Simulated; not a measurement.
# The substitutional impurity Sb_Br in ThBr4 (I4_1/amd) at charge 0

Aim: the structure, spin and electronic states of Sb_Br in ThBr4 (I4_1/amd) with charge 0. The model is a cell of 40 host atoms with 1 Br taken out and 1 Sb put in.

Main program and level: unnamed code; plane-wave PAW DFT, PBEsol and r2SCAN; relaxation and single points of a defect supercell.

### Step 1. The starting structure

The cell holds 40 atoms: 8 Th, 31 Br and 1 Sb. Its edges and angles: a = 11.932 Å, b = 11.932 Å, c = 12.582 Å, α = 58.2°, β = 58.2°, γ = 63.6°. It derives from ThBr4 (space group I4_1/amd). Nearest the centre at fractional (0.620, 0.305, 0.695): Sb11 at 0.00 Å, Th7 at 2.86 Å, Th4 at 3.06 Å, Br36 at 3.29 Å, Br24 at 3.38 Å, Br30 at 3.63 Å, Br19 at 3.63 Å, Br16 at 3.81 Å.

Known beforehand: the electronic dielectric constant, (4.86, 4.86, 4.38), and the static one, (12.44, 12.44, 7.43), from a response run on this crystal (DFPT, PBEsol) at that run's own cell.

The cell's shortest repeat is 11.9 Å.

### Step 2. Relaxation, PBEsol

Random displacements of about 0.05 Å break the site symmetry at the start, so that the relaxation can reach a distorted minimum if there is one. Forces are taken at one point at (¼, ¼, ¼).

Input file q0.relax/input.yaml:

```yaml
crystal:
  lattice:
    - [0.0, 8.89666232, 7.95102083]
    - [8.89666232, 0.0, 7.95102083]
    - [8.89666232, 8.89666232, 0.0]
  atoms:
    - { symbol: Th, position: [0.125, 0.625, 0.875] }
    - { symbol: Th, position: [0.375, 0.875, 0.125] }
    - { symbol: Th, position: [0.625, 0.125, 0.375] }
    - { symbol: Th, position: [0.875, 0.375, 0.625] }
    - { symbol: Th, position: [0.0, 0.0, 0.0] }
    - { symbol: Th, position: [0.25, 0.25, 0.25] }
    - { symbol: Th, position: [0.5, 0.5, 0.5] }
    - { symbol: Th, position: [0.75, 0.75, 0.75] }
    - { symbol: Br, position: [0.12013514, 0.80525812, 0.19474188] }
    - { symbol: Br, position: [0.37013514, 0.05525812, 0.44474188] }
    - { symbol: Sb, position: [0.62013514, 0.30525812, 0.69474188] }
    - { symbol: Br, position: [0.87013514, 0.55525812, 0.94474188] }
    - { symbol: Br, position: [0.24513514, 0.43025812, 0.75486486] }
    - { symbol: Br, position: [0.49513514, 0.68025812, 0.00486486] }
    - { symbol: Br, position: [0.74513514, 0.93025812, 0.25486486] }
    - { symbol: Br, position: [0.99513514, 0.18025812, 0.50486486] }
    - { symbol: Br, position: [0.12986486, 0.44474188, 0.37013514] }
    - { symbol: Br, position: [0.37986486, 0.69474188, 0.62013514] }
    - { symbol: Br, position: [0.62986486, 0.94474188, 0.87013514] }
    - { symbol: Br, position: [0.87986486, 0.19474188, 0.12013514] }
    - { symbol: Br, position: [0.00486486, 0.81974188, 0.68025812] }
    - { symbol: Br, position: [0.25486486, 0.06974188, 0.93025812] }
    - { symbol: Br, position: [0.50486486, 0.31974188, 0.18025812] }
    - { symbol: Br, position: [0.75486486, 0.56974188, 0.43025812] }
    - { symbol: Br, position: [0.06974188, 0.25486486, 0.74513514] }
    - { symbol: Br, position: [0.31974188, 0.50486486, 0.99513514] }
    - { symbol: Br, position: [0.56974188, 0.75486486, 0.24513514] }
    - { symbol: Br, position: [0.81974188, 0.00486486, 0.49513514] }
    - { symbol: Br, position: [0.19474188, 0.87986486, 0.80525812] }
    - { symbol: Br, position: [0.44474188, 0.12986486, 0.05525812] }
    - { symbol: Br, position: [0.69474188, 0.37986486, 0.30525812] }
    - { symbol: Br, position: [0.94474188, 0.62986486, 0.55525812] }
    - { symbol: Br, position: [0.05525812, 0.37013514, 0.12986486] }
    - { symbol: Br, position: [0.30525812, 0.62013514, 0.37986486] }
    - { symbol: Br, position: [0.55525812, 0.87013514, 0.62986486] }
    - { symbol: Br, position: [0.80525812, 0.12013514, 0.87986486] }
    - { symbol: Br, position: [0.18025812, 0.99513514, 0.31974188] }
    - { symbol: Br, position: [0.43025812, 0.24513514, 0.56974188] }
    - { symbol: Br, position: [0.68025812, 0.49513514, 0.81974188] }
    - { symbol: Br, position: [0.93025812, 0.74513514, 0.06974188] }
  host:
    repeats: [1, 1, 1]
    atoms:
      - { symbol: Th, position: [0.125, 0.625, 0.875] }
      - { symbol: Th, position: [0.375, 0.875, 0.125] }
      # ... 38 more atoms of the perfect host
basis:
  ecutwfc: 420
  xc_grid: 2
hamiltonian:
  xc: pbesol
kpoints:
  mp_grid: { grid: [1, 1, 1], shift: [0.25, 0.25, 0.25] }
scf:
  occupations: { method: fixed }
  max_iter: 60
output:
  forces: true
  charged_corrections:
    epsilon: [4.86, 4.86, 4.38]
    static_epsilon: [12.44, 12.44, 7.43]
    defect_position: [0.620135, 0.305258, 0.694742]
relax:
  f_tol: 0.02
  max_steps: 80
  random_displacement: { amplitude: 0.05, seed: 1494 }
checkpoint:
  write: "../q0.relax.run"
  compress: false
  write_wavefunctions: true
  write_every: 100000
```

Command:

```bash
$ dft run input.yaml --threads 4 --pin off --max-ram 7536MiB --backend cpu --events-out ev --progress --plain --runs-dir out
```

Numbers of over 12 decimals in the logs are rounded to 6 here.

The program printed:

```text
[... repeated set-up lines and file paths are left out, and long positions are rounded to six places ...]
Engine: dft, aarch64-unknown-linux-gnu
Pseudopotentials: kind: paw
Pseudopotential: Th, paw, valence charge 12, recommended cutoff 420 eV (normal), Th.paw
Pseudopotential: Br, paw, valence charge 7, recommended cutoff 420 eV (normal), Br.paw
Pseudopotential: Sb, paw, valence charge 15, recommended cutoff 420 eV (normal), Sb.paw
Functional definition: PBEsol
  exchange = pbesol_x
  correlation = pbesol_c
Crystal: 40 atoms, lattice volume = 1258.656 Å³
Basis set: ecut = 420 eV, 24547 PW (Γ), exchange–correlation on 160×160×180 points (8 copies of the dense FFT grid, shifted against one another)
Bands: 204, of which v1, the nominal top of the filled ones, is band 164 counted from 1 (163 counted from 0)
Symmetry: 1 space group operations
k-points: 1
Non-local potential: Th, projectors of the file, l = 0: 3, l = 1: 2, l = 2: 2, l = 3: 3
Non-local potential: Br, projectors of the file, l = 0: 2, l = 1: 2, l = 2: 2
Non-local potential: Sb, projectors of the file, l = 0: 2, l = 1: 2, l = 2: 2, l = 3: 2
PAW form: soft (Blöchl's): semilocal exchange-correlation on the pseudo side does not see the compensation charge
PAW frozen core: Th, regenerated for the run's functional, and the local potential with it (the file was generated under x = pbe(κ = 0.804, μ = 0.219515), c = pbe(β = 0.066725))
PAW frozen core: Br, regenerated for the run's functional, and the local potential with it (the file was generated under x = pbe(κ = 0.804, μ = 0.219515), c = pbe(β = 0.066725))
PAW frozen core: Sb, regenerated for the run's functional, and the local potential with it (the file was generated under x = pbe(κ = 0.804, μ = 0.219515), c = pbe(β = 0.066725))
PAW one-centre angular grid: Th, 590 points (default); XC on 64 Gauss nodes
PAW one-centre angular grid: Br, 110 points (default); XC on 64 Gauss nodes
PAW one-centre angular grid: Sb, 590 points (default); XC on 64 Gauss nodes
Initial density: superposition of atomic densities (neutral atoms: chi_scale 0, normalization atom), corrected by the library's trained network
Initial wavefunctions: pseudopotential atomic-orbital guess
Functional: x = pbesol(κ = 0.804, μ = 0.123457), c = pbesol(β = 0.046)
SCF iter   1: F=—  HF=-195751.907419 eV  |F-HF|=—  |Δ(HF+E_count)|=         —  Δρ=5.43e-3  dr2=4.34e-1  ethr=1.77e-3  ⟨swp⟩=6.0  Hψ=715  notcnv=0  defer=35
preconditioner: auto → Resta (q_TF=auto, 2.180 Å⁻¹)  ε∞=4.4  [insulator: Δε(μ)=0.195 eV  Ē_g=9.807 eV  n_scr=224 (ndim 8)  ℏωp=18.2 eV  f_vac=0.037  ε∞_Penn≈4.4]
SCF iter   2: F=—  HF=-195751.876107 eV  |F-HF|=—  |Δ(HF+E_count)|=   3.13e-2  Δρ=2.97e-3  dr2=1.22e-1  ethr=1.32e-4  ⟨swp⟩=5.0  Hψ=321  notcnv=0  defer=38
SCF iter   3: F=—  HF=-195752.011091 eV  |F-HF|=—  |Δ(HF+E_count)|=   1.35e-1  Δρ=9.99e-3  dr2=2.08e0  ethr=3.71e-5  ⟨swp⟩=5.0  Hψ=428  notcnv=0  defer=38  recentre
SCF iter   4: F=—  HF=-195751.883478 eV  |F-HF|=—  |Δ(HF+E_count)|=   1.28e-1  Δρ=1.39e-3  dr2=3.55e-2  ethr=3.71e-5  ⟨swp⟩=4.0  Hψ=427  notcnv=0  defer=38
SCF iter   5: F=—  HF=-195751.921356 eV  |F-HF|=—  |Δ(HF+E_count)|=   3.79e-2  Δρ=9.14e-3  dr2=1.77e0  ethr=1.08e-5  ⟨swp⟩=4.0  Hψ=270  notcnv=0  defer=38  recentre
SCF iter   6: F=—  HF=-195751.892524 eV  |F-HF|=—  |Δ(HF+E_count)|=   2.88e-2  Δρ=6.39e-3  dr2=8.49e-1  ethr=1.08e-5  ⟨swp⟩=2.0  Hψ=266  notcnv=0  defer=38
SCF iter   7: F=—  HF=-195751.908156 eV  |F-HF|=—  |Δ(HF+E_count)|=   1.56e-2  Δρ=2.37e-3  dr2=1.18e-1  ethr=1.08e-5  ⟨swp⟩=4.0  Hψ=426  notcnv=0  defer=38
SCF iter   8: F=—  HF=-195751.900587 eV  |F-HF|=—  |Δ(HF+E_count)|=   7.57e-3  Δρ=2.08e-3  dr2=9.10e-2  ethr=1.08e-5  ⟨swp⟩=2.0  Hψ=171  notcnv=0  defer=38
SCF iter   9: F=—  HF=-195751.893570 eV  |F-HF|=—  |Δ(HF+E_count)|=   7.02e-3  Δρ=1.61e-3  dr2=5.59e-2  ethr=1.08e-5  ⟨swp⟩=2.0  Hψ=266  notcnv=0  defer=38
SCF iter  10: F=—  HF=-195751.890995 eV  |F-HF|=—  |Δ(HF+E_count)|=   2.57e-3  Δρ=1.43e-3  dr2=4.40e-2  ethr=1.08e-5  ⟨swp⟩=1.0  Hψ=169  notcnv=0  defer=37
SCF iter  11: F=—  HF=-195751.887640 eV  |F-HF|=—  |Δ(HF+E_count)|=   3.35e-3  Δρ=8.15e-4  dr2=1.44e-2  ethr=1.08e-5  ⟨swp⟩=2.0  Hψ=170  notcnv=0  defer=37
SCF iter  12: F=—  HF=-195751.887285 eV  |F-HF|=—  |Δ(HF+E_count)|=   3.55e-4  Δρ=5.39e-4  dr2=5.90e-3  ethr=4.39e-6  ⟨swp⟩=1.0  Hψ=169  notcnv=0  defer=35
SCF iter  13: F=—  HF=-195751.888519 eV  |F-HF|=—  |Δ(HF+E_count)|=   1.23e-3  Δρ=6.54e-4  dr2=8.91e-3  ethr=1.80e-6  ⟨swp⟩=1.0  Hψ=204  notcnv=0  defer=38
SCF iter  14: F=—  HF=-195751.888641 eV  |F-HF|=—  |Δ(HF+E_count)|=   1.22e-4  Δρ=6.37e-4  dr2=8.59e-3  ethr=1.80e-6  ⟨swp⟩=1.0  Hψ=169  notcnv=0  defer=38
SCF iter  15: F=—  HF=-195751.888415 eV  |F-HF|=—  |Δ(HF+E_count)|=   2.26e-4  Δρ=1.56e-4  dr2=4.98e-4  ethr=1.80e-6  ⟨swp⟩=1.0  Hψ=169  notcnv=0  defer=38
SCF iter  16: F=—  HF=-195751.888409 eV  |F-HF|=—  |Δ(HF+E_count)|=   5.96e-6  Δρ=8.00e-5  dr2=1.28e-4  ethr=1.52e-7  ⟨swp⟩=2.0  Hψ=170  notcnv=0  defer=38
SCF iter  17: F=—  HF=-195751.888409 eV  |F-HF|=—  |Δ(HF+E_count)|=   5.35e-7  Δρ=4.11e-5  dr2=3.60e-5  ethr=3.92e-8  ⟨swp⟩=1.0  Hψ=169  notcnv=0  defer=38
SCF iter  18: F=-195751.888407 eV  HF=-195751.888408 eV  |F-HF|=1.34e-6  |Δ(HF+E_count)|=   6.26e-7  Δρ=1.01e-5  dr2=2.18e-6  ethr=3.05e-9  ⟨swp⟩=3.0  Hψ=618  notcnv=0
SCF 1 converged in 18 iterations: F = -195751.888407 eV  dr2 = 2.18e-6
  greatest PAW one-centre occupation: 0.997 electrons in one spin orbital (limit 2), on the Sb atom at site 10 (counted from 0), in its partial waves of l = 2
relax step   1: F+E_penalty+E_count = -195751.88840659 eV  Δ(F+E_penalty+E_count) = +0.000e0 eV  max|allowed force component| = 1.500e0 eV/Å  Δτ_max = 0.0000 Å  (18 SCF iters, dr2 threshold 1.00e-5 eV, accepted)
[... the SCF cycles and remarks between the steps are left out from here to the last step ...]
relax step   2: F+E_penalty+E_count = -195752.51819167 eV  Δ(F+E_penalty+E_count) = -6.298e-1 eV  max|allowed force component| = 8.718e-1 eV/Å  Δτ_max = 0.1994 Å  (7 SCF iters, dr2 threshold 1.00e-4 eV, accepted)
relax step   3: F+E_penalty+E_count = -195752.87876151 eV  Δ(F+E_penalty+E_count) = -3.606e-1 eV  max|allowed force component| = 4.828e-1 eV/Å  Δτ_max = 0.1949 Å  (6 SCF iters, dr2 threshold 4.75e-5 eV, accepted)
relax step   4: F+E_penalty+E_count = -195752.86172120 eV  Δ(F+E_penalty+E_count) = +1.704e-2 eV  max|allowed force component| = 1.455e0 eV/Å  Δτ_max = 0.1963 Å  (6 SCF iters, dr2 threshold 7.15e-5 eV, rejected (line search))
relax step   5: F+E_penalty+E_count = -195752.99501147 eV  Δ(F+E_penalty+E_count) = -1.162e-1 eV  max|allowed force component| = 1.650e-1 eV/Å  Δτ_max = 0.0921 Å  (8 SCF iters, accepted)
relax step   6: F+E_penalty+E_count = -195753.00574333 eV  Δ(F+E_penalty+E_count) = -1.073e-2 eV  max|allowed force component| = 1.020e-1 eV/Å  Δτ_max = 0.0515 Å  (6 SCF iters, dr2 threshold 3.18e-6 eV, accepted)
relax step   7: F+E_penalty+E_count = -195753.01444478 eV  Δ(F+E_penalty+E_count) = -8.701e-3 eV  max|allowed force component| = 2.361e-2 eV/Å  Δτ_max = 0.1011 Å  (7 SCF iters, dr2 threshold 1.22e-6 eV, accepted)
SCF iter   1: F=—  HF=-195753.015153 eV  |F-HF|=—  |Δ(HF+E_count)|=         —  Δρ=3.73e-4  dr2=2.24e-3  ethr=4.91e-6  ⟨swp⟩=8.0  Hψ=529  notcnv=0  defer=38
SCF iter   2: F=—  HF=-195753.014818 eV  |F-HF|=—  |Δ(HF+E_count)|=   3.36e-4  Δρ=1.94e-4  dr2=4.66e-4  ethr=6.82e-7  ⟨swp⟩=2.0  Hψ=315  notcnv=0  defer=38
SCF iter   3: F=—  HF=-195753.014785 eV  |F-HF|=—  |Δ(HF+E_count)|=   3.28e-5  Δρ=4.96e-5  dr2=6.04e-5  ethr=1.42e-7  ⟨swp⟩=2.0  Hψ=309  notcnv=0  defer=38
SCF iter   4: F=—  HF=-195753.015858 eV  |F-HF|=—  |Δ(HF+E_count)|=   1.07e-3  Δρ=1.69e-5  dr2=8.94e-6  ethr=1.84e-8  ⟨swp⟩=4.0  Hψ=333  notcnv=0  defer=38
SCF iter   5: F=—  HF=-195753.015858 eV  |F-HF|=—  |Δ(HF+E_count)|=   4.84e-7  Δρ=6.46e-6  dr2=1.51e-6  ethr=2.73e-9  ⟨swp⟩=4.0  Hψ=307  notcnv=0  defer=38
SCF iter   6: F=—  HF=-195753.015858 eV  |F-HF|=—  |Δ(HF+E_count)|=   1.36e-7  Δρ=2.57e-6  dr2=1.83e-7  ethr=4.61e-10  ⟨swp⟩=4.0  Hψ=304  notcnv=0  defer=38
SCF iter   7: F=-195753.015858 eV  HF=-195753.015858 eV  |F-HF|=4.31e-9  |Δ(HF+E_count)|=   7.56e-8  Δρ=8.44e-7  dr2=2.00e-8  ethr=3.05e-11  ⟨swp⟩=7.0  Hψ=752  notcnv=0
SCF 8 converged in 7 iterations: F = -195753.015858 eV  dr2 = 2.00e-8
relax step   8: F+E_penalty+E_count = -195753.01585847 eV  Δ(F+E_penalty+E_count) = -1.414e-3 eV  max|allowed force component| = 1.753e-2 eV/Å  Δτ_max = 0.0256 Å  (7 SCF iters, accepted)
NSCF: frozen V_eff on 1 k-points
the band table was solved once a step of the walk had ended and its energy, with any forces and stress, was formed, with the checks that follow a solve (1061 applications of the Hamiltonian). They found nothing against the state; [...]
SCF converged after 7 iterations
Free energy (F): -195753.015858 eV
Harris-Foulkes:  -195753.015858 eV  (|F-HF|=4.31e-9)
Internal energy: -195753.015858 eV  (E = F + TS)
E sigma→0 (E₀):  -195753.015858 eV
Fermi energy:    6.380916 eV
--- Per-component energies (eV) ---
  E_band       = -1349.043483
  E_kinetic    = 6158.246976
  E_local      = -13973.852268  (includes V_loc(G=0)·N_el)
  E_nonlocal   = 3840.032377
  E_hartree    = 4305.892926
  E_xc         = -11338.054545
  E_vxc        = -4743.960897  (∫ρ·V_xc dr)
  E_paw        = -167782.738546  (= ΣΔE_a)
  E_vpaw       = -1241.296339  (= ΣTr[D̂ρ^β])
  E_aug_tail   = -0.000011  (compensation charges beyond the density's cutoff)
  E_ewald      = -16966.833634
  E_core_change = 4.290866  (= ΣΔE_core)
  E_smearing   = -0.000000  (= −TS)
  E_closure    = -0.000000  (closes the sum)
  Σ components = -195753.015858   (vs F -195753.015858, Δ=0.00e0)
--- Forces (eV/Å), atoms counted from 1 ---
  atom   1  Th    -0.01064286    -0.00174636    -0.00084682
  atom   2  Th    -0.00026725     0.00294575     0.00576292
  atom   3  Th     0.00854970    -0.00145658    -0.00174721
  atom   4  Th     0.00181301    -0.00310527    -0.00387955
  atom   5  Th    -0.00311385    -0.00916448     0.00899408
  atom   6  Th    -0.01027391    -0.00221298    -0.00084032
  atom   7  Th     0.00140756     0.01752399    -0.00178562
  atom   8  Th     0.00874575     0.00052638    -0.00470206
  atom   9  Br    -0.00005169     0.00143510    -0.00373518
  atom  10  Br    -0.00123783     0.00137163    -0.00159787
  atom  11  Sb     0.00158054    -0.00381688     0.00049050
  atom  12  Br     0.00109829    -0.00078552    -0.00138052
  atom  13  Br     0.00372822     0.00076369     0.00160512
  atom  14  Br     0.00241526    -0.00247672    -0.00080132
  atom  15  Br     0.00032457     0.00194526    -0.00107186
  atom  16  Br    -0.00420043     0.00378993     0.00392825
  atom  17  Br     0.00067293     0.00090840    -0.00041617
  atom  18  Br    -0.00094749    -0.00033791     0.00117810
  atom  19  Br    -0.00085564    -0.00159875     0.00482643
  atom  20  Br    -0.00007264     0.00039381    -0.00024518
  atom  21  Br    -0.00122607    -0.00018310    -0.00037395
  atom  22  Br    -0.00157267     0.00034182    -0.00175938
  atom  23  Br     0.00083892     0.00055652    -0.00004275
  atom  24  Br    -0.00189438     0.00036346     0.00168834
  atom  25  Br     0.00248408    -0.00451033    -0.00378019
  atom  26  Br    -0.00076170    -0.00126905     0.00166181
  atom  27  Br    -0.00087876    -0.00074918    -0.00409963
  atom  28  Br     0.00185078    -0.00149827     0.00233469
  atom  29  Br     0.00093222    -0.00045715     0.00063024
  atom  30  Br     0.00179977    -0.00041545    -0.00175543
  atom  31  Br    -0.00006997    -0.00042609     0.00084431
  atom  32  Br    -0.00223090    -0.00109528    -0.00019339
  atom  33  Br     0.00197373    -0.00030318     0.00138093
  atom  34  Br     0.00294760    -0.00068174    -0.00316316
  atom  35  Br    -0.00116664    -0.00153788     0.00144626
  atom  36  Br     0.00120754     0.00580603    -0.00045200
  atom  37  Br    -0.00255436    -0.00169400    -0.00214710
  atom  38  Br    -0.00272872    -0.00119113     0.00144266
  atom  39  Br     0.00243481     0.00304971     0.00273182
  atom  40  Br    -0.00007515     0.00095075    -0.00007673
  max |Σ_I F_I| component: 5.31e-5 eV/Å
--- Band table (eV) ---
  k-point 0: bands = ["-33.9641", "-33.9626", "-33.9596", "-33.9504", [... 196 left out ...] "8.1752", "8.1859", "8.1946", "8.2129"]
--- Relaxed structure (8 steps of the walk, 7 accepted, 0 SCFs on fresh bases) ---
  F+E_penalty+E_count = -195753.01585847 eV   max|allowed force component| = 1.753e-2 eV/Å
  atoms:
    - { symbol: Th, position: [0.123454, 0.625904, 0.876384] }
    - { symbol: Th, position: [0.377994, 0.878187, 0.122068] }
    - { symbol: Th, position: [0.625520, 0.122910, 0.374157] }
    - { symbol: Th, position: [0.894131, 0.368293, 0.632139] }
    - { symbol: Th, position: [0.000723, -0.004223, 0.003894] }
    - { symbol: Th, position: [0.254087, 0.251354, 0.247819] }
    - { symbol: Th, position: [0.471056, 0.496438, 0.503154] }
    - { symbol: Th, position: [0.753516, 0.751872, 0.748500] }
    - { symbol: Br, position: [0.123049, 0.806658, 0.191099] }
    - { symbol: Br, position: [0.382976, 0.045566, 0.434515] }
    - { symbol: Sb, position: [0.638724, 0.318726, 0.678874] }
    - { symbol: Br, position: [0.864828, 0.564438, 0.952999] }
    - { symbol: Br, position: [0.231754, 0.426042, 0.763423] }
    - { symbol: Br, position: [0.496982, 0.684055, 0.002843] }
    - { symbol: Br, position: [0.751039, 0.919946, 0.262380] }
    - { symbol: Br, position: [1.019335, 0.170013, 0.511476] }
    - { symbol: Br, position: [0.126645, 0.455503, 0.358259] }
    - { symbol: Br, position: [0.368521, 0.694669, 0.618031] }
    - { symbol: Br, position: [0.629346, 0.955049, 0.862279] }
    - { symbol: Br, position: [0.878928, 0.194281, 0.120367] }
    - { symbol: Br, position: [0.006928, 0.818287, 0.676174] }
    - { symbol: Br, position: [0.259069, 0.067552, 0.930342] }
    - { symbol: Br, position: [0.503238, 0.321571, 0.179944] }
    - { symbol: Br, position: [0.732524, 0.534920, 0.459959] }
    - { symbol: Br, position: [0.080216, 0.245698, 0.754506] }
    - { symbol: Br, position: [0.326773, 0.503389, 0.985662] }
    - { symbol: Br, position: [0.565488, 0.749608, 0.251100] }
    - { symbol: Br, position: [0.814170, 0.015277, 0.498055] }
    - { symbol: Br, position: [0.192360, 0.880793, 0.803923] }
    - { symbol: Br, position: [0.444983, 0.139904, 0.042416] }
    - { symbol: Br, position: [0.679329, 0.382969, 0.303074] }
    - { symbol: Br, position: [0.937581, 0.643577, 0.542419] }
    - { symbol: Br, position: [0.053991, 0.370477, 0.134618] }
    - { symbol: Br, position: [0.287473, 0.628931, 0.375807] }
    - { symbol: Br, position: [0.557835, 0.865789, 0.630899] }
    - { symbol: Br, position: [0.807308, 0.116800, 0.884838] }
    - { symbol: Br, position: [0.182499, 0.999434, 0.314266] }
    - { symbol: Br, position: [0.420320, 0.237547, 0.572234] }
    - { symbol: Br, position: [0.701039, 0.488395, 0.830420] }
    - { symbol: Br, position: [0.933467, 0.738088, 0.078925] }
```

Wall time 85 s (4 threads of Arm Neoverse V2, shared host); peak memory 1.8 GiB.

(Part 1 of 2 ends here.)

[Logs are printed without paths, hosts, clocks, repeated set-up lines and the standing remarks that a program may print on its own settings, such as how far it seeks lower states.]

[Hosts, paths, dates, database ids (printed as entryN), source tags and the programs' standing remarks are cut or masked in the printed files.]

[A defect's name tells the site on which it was built; relaxed atoms can leave that site.]

[For some hosts the program warned that the k-mesh of the response run may be too coarse for force constants and the static dielectric constant; such warnings are not shown here.]
